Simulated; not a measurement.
# The gap of SiC (P6_3mc): a ladder of methods and an error budget, part 2 of 2

Wanted: the gap of SiC (P6_3mc) by functionals, hybrids and G0W0, carried to the basis limit, with what remains uncertain.

Density functionals, hybrids, G0W0, plane waves, PAW. Known limits of the many-body steps: not at the basis limit; coarse k mesh.

So far. Step 11 (G0W0, 6×6×4 mesh, 265 empty bands, screening to 200 eV …): Against the run with 6×6×4 mesh, 123 empty bands, screening to 120 eV, PAW set soft_1 files, the gap moves by +0.16 eV. Step 12 (G0W0@PBE, 6×6×2 mesh, 123 empty bands, screening to 120 …): Against the run with 6×6×4 mesh, 123 empty bands, screening to 120 eV, PAW set soft_1 files, the gap moves by +0.010 eV.

In doubt: masses and optical values from hybrid runs of this build are listed as unsure (step 13), which bears on the screening that GW takes from such a start.

**13. G0W0@HSE06, 6×6×4 mesh, 123 empty bands, screening to 120 eV, PAW set soft_1 files**

One-shot GW remembers its start. Another functional's orbitals and levels show by how much.

This step: G0W0 on HSE06, plane waves, PAW; PAW set soft_1.

input.yaml reads:

```yaml
crystal:
  lattice:
    - [3.0735139282, 0.0, 0.0]
    - [-1.5367569641, 2.6617411407, 0.0]
    - [0.0, 0.0, 5.04524771]
  atoms:
    - { symbol: Si, position: [0.33333333, 0.66666667, 0.4996024] }
    - { symbol: Si, position: [0.66666667, 0.33333333, 0.9996024] }
    - { symbol: C, position: [0.33333333, 0.66666667, 0.8753976] }
    - { symbol: C, position: [0.66666667, 0.33333333, 0.3753976] }
kpoints:
  mp_grid: { grid: [6, 6, 4] }
hamiltonian:
  xc: hse06
  pseudopotentials: { kind: paw, paw: { folder: soft_1 } }
scf:
  occupations: { method: fixed }
gw:
  n_empty_bands: 123
  ecut_chi: 120
  qp_bands: [v2, c2]
  qp_kpoints: band_edges
  screening: { model: contour_deformation }
```

On the command line:

```sh
$ dft run input.yaml --threads 3 --pin off --max-ram 92160MiB --backend cuda --events-out ev --progress --plain --runs-dir out --devices 1 --max-vram 13GiB
```

The job ended after 28 s (1 × NVIDIA H100 80GB HBM3 (shared by 6 runs) with 3 threads of AMD EPYC 7R13 (Zen 3), shared host; peak memory 1.4 GiB; 20 s of CPU time).

This step gave:

| Property | Result |
| --- | --- |
| bands summed | 131 |
| RPA ε∞ on this mesh (eigenvalues) | 5.676, 5.696, 5.696 |
| plane waves in the screening matrix | 135 |
| G0W0 gap on the mesh | 3.373 eV |
| k of the valence top | 0, 0, 0 |
| k of the conduction bottom | 0.3333, 0.3333, 0 |
| starting gap on the mesh | 3.158 eV |
| least direct G0W0 gap on the computed points | 5.365 eV |

Against the run with 6×6×4 mesh, 123 empty bands, screening to 120 eV, PAW set soft_1 files on PBE, the gap moves by +0.38 eV, while the start moved by +0.89 eV.

**14. G0W0@PBE, 6×6×4 mesh, 123 empty bands, screening to 120 eV, plasmon pole, PAW set soft_1 files**

A plasmon pole stands in for the full frequency dependence of the screening; this run shows what that costs in accuracy.

This step: G0W0 on PBE, plane waves, PAW; PAW set soft_1.

input.yaml: that of step 13 with these lines changed.

```diff
@@ -13,3 +13,3 @@
 hamiltonian:
-  xc: hse06
+  xc: pbe
   pseudopotentials: { kind: paw, paw: { folder: soft_1 } }
@@ -22,2 +22,2 @@
   qp_kpoints: band_edges
-  screening: { model: contour_deformation }
+  screening: { model: godby_needs }
```

Run time: 18 s. Hardware: 1 × NVIDIA H100 80GB HBM3 (shared by 6 runs) with 3 threads; peak memory 1.2 GiB.

This step gave:

```yaml
bands_summed: 131
plasmon_pole_fit_frequency: 23.12 eV
rpa_eps_infinity_on_this_mesh_eigenvalues: 6.819, 6.937, 6.937
plane_waves_in_the_screening_matrix: 135
g0w0_gap_on_the_mesh: 2.941 eV
k_of_the_valence_top: 0, 0, 0
k_of_the_conduction_bottom: 0.3333, 0.3333, 0
starting_gap_on_the_mesh: 2.271 eV
least_direct_g0w0_gap_on_the_computed_points: 4.883 eV
```

Against the run with 6×6×4 mesh, 123 empty bands, screening to 120 eV, PAW set soft_1 files, the gap moves by −0.05 eV.

**15. G0W0@PBE, 6×6×4 mesh, 123 empty bands, screening to 120 eV, hard PAW files**

Other atomic data (hard PAW) test the pseudisation: the cutoff goes from 420 to 820 eV, with the same valence electrons.

This step: G0W0 on PBE, plane waves, PAW.

input.yaml: that of step 14 with these lines changed.

```diff
@@ -14,3 +14,3 @@
   xc: pbe
-  pseudopotentials: { kind: paw, paw: { folder: soft_1 } }
+  pseudopotentials: { kind: paw, source: dft }
 scf:
@@ -22,2 +22,2 @@
   qp_kpoints: band_edges
-  screening: { model: godby_needs }
+  screening: { model: contour_deformation }
```

Run time: 17 s. Hardware: 1 × NVIDIA H100 80GB HBM3 (shared by 6 runs) with 3 threads; peak memory 1.2 GiB; 15 s of CPU time.

Numbers from this step:

- bands summed: 131
- RPA ε∞ on this mesh (eigenvalues): 6.821, 6.941, 6.941
- plane waves in the screening matrix: 135
- G0W0 gap on the mesh: 2.986 eV
- k of the valence top: 0, 0, 0
- k of the conduction bottom: 0.3333, 0.3333, 0
- starting gap on the mesh: 2.268 eV
- least direct G0W0 gap on the computed points: 4.945 eV

Against the run with 6×6×4 mesh, 123 empty bands, screening to 120 eV, PAW set soft_1 files, the gap moves by −0.003 eV.

**16. G0W0@r2SCAN, 6×6×4 mesh, 123 empty bands, screening to 120 eV, PAW set soft_1 files**

This step: G0W0 on r2SCAN, plane waves, PAW; PAW set soft_1.

input.yaml: that of step 15 with these lines changed.

```diff
@@ -13,4 +13,4 @@
 hamiltonian:
-  xc: pbe
-  pseudopotentials: { kind: paw, source: dft }
+  xc: r2scan
+  pseudopotentials: { kind: paw, paw: { folder: soft_1 } }
 scf:
```

The job ended after 21 s (1 × NVIDIA H100 80GB HBM3 (shared by 6 runs) with 3 threads; peak memory 1.2 GiB).

Numbers from this step:

```yaml
bands_summed: 131
rpa_eps_infinity_on_this_mesh_eigenvalues: 6.204, 6.248, 6.248
plane_waves_in_the_screening_matrix: 135
g0w0_gap_on_the_mesh: 3.158 eV
k_of_the_valence_top: 0, 0, 0
k_of_the_conduction_bottom: 0.3333, 0.3333, 0
starting_gap_on_the_mesh: 2.645 eV
least_direct_g0w0_gap_on_the_computed_points: 5.137 eV
```

Against the run with 6×6×4 mesh, 123 empty bands, screening to 120 eV, PAW set soft_1 files on HSE06, the gap moves by −0.22 eV, while the start moved by −0.51 eV.

**17. The ladder**

Times are wall times on 1 × NVIDIA H100 80GB HBM3 (shared by 6 runs) with 3 threads of AMD EPYC 7R13 (Zen 3), shared host, good to a factor of about two. G0W0 rows are gaps on the mesh, lowered by the amount that the mesh misses the start's edges, a rough step that assumes the same correction there.

| level | gap (eV) | least direct gap (eV) | time |
| --- | --- | --- | --- |
| PBE | 2.27 | 3.98 | 4.9 s |
| LDA | 2.16 | 3.89 | 7 s |
| r2SCAN | 2.65 | 4.48 | 5.9 s |
| HSE06 | 3.16 | 5.07 | 13 s |
| PBE0 | 3.88 | 5.80 | 17 s |
| DDH-PBE0 | 3.18 | 5.01 | 38 s |
| G0W0@PBE (43 empty bands) | 2.70 | - | 13 s |
| G0W0@PBE (123 empty bands) | 2.99 | - | 18 s |
| G0W0@PBE (265 empty bands) | 3.15 | - | 13 s |
| G0W0@PBE (123 empty bands, 6×6×2) | 3.00 | - | 12 s |
| G0W0@HSE06 (123 empty bands) | 3.37 | - | 28 s |
| G0W0@PBE (123 empty bands, plasmon pole) | 2.94 | - | 18 s |
| G0W0@PBE (123 empty bands, hard PAW) | 2.99 | - | 17 s |
| G0W0@r2SCAN (123 empty bands) | 3.16 | - | 21 s |

**18. Adding up the best estimate**

| term | eV | running total (eV) |
| --- | --- | --- |
| G0W0 on the mesh, top rung | 3.152 | 3.152 |
| to the limit, by a line in one over the bands through the two top rungs | +0.151 | 3.302 |

Changes that are not added in, each against a run with equal bands and cutoff:

| change | eV |
| --- | --- |
| the coarser 6×6×2 mesh (change of the correction alone) | +0.01 |
| start HSE06 | +0.38 |
| plasmon pole in place of full frequency | −0.05 |
| hard PAW files | −0.003 |
| start r2SCAN | +0.17 |

**19. Results**

```yaml
pbe_gap: 2.27 eV, indirect
hse06: 3.16 eV
pbe0: 3.88 eV
ddh_pbe0: 3.18 eV
g0w0_top_rung_on_the_mesh: 3.15 eV
best_estimate_g0w0_pbe: 3.30 eV
gw_settings_of_the_top_rung: 6×6×4 mesh, 265 empty bands, screening to 200 eV, PAW set soft_1 files
known_limits: one-shot GW, static lattice
```

The best estimate for G0W0@PBE is 3.30 eV, indirect by PBE, against 2.27 eV at the start. The pair of rungs below gives a limit −0.13 eV away. Of the changes left open the largest, +0.38 eV, comes from starting at HSE06. Among the functionals DDH-PBE0 comes nearest: −0.12 eV from the estimate. HSE06 is about as near. That ranking leans on the start chosen for G0W0. The RPA ε∞ on the GW mesh averages 6.9 against 7.0 from perturbation theory, which takes a denser mesh of its own and holds the xc response as well. All runs took 4.3 min, 54 % of it in G0W0. Against experiment, by the best estimate: the gap of 3.30 eV lies −0.03 eV from the measured 3.33 eV (kind not stated, quoted 2020). The calculation has static nuclei and no excitons; a measured gap holds zero-point and thermal motion, which mostly lowers it.

[Paths, hosts, dates, memory and timing lines, banners, echoed tables and standing remarks are left out of the program output.]

[Logs are printed without paths, hosts, clocks, repeated set-up lines and the standing remarks that a program may print on its own settings, such as how far it seeks lower states.]

[Runs of the session that timed out or met a known fault of the program may be left out.]

[Cells called generated may have been cut or substituted from an entry of the Crystallography Open Database or the Materials Project.]

[Hosts, paths, dates, database ids (printed as entryN), source tags and the programs' standing remarks are cut or masked in the printed files.]
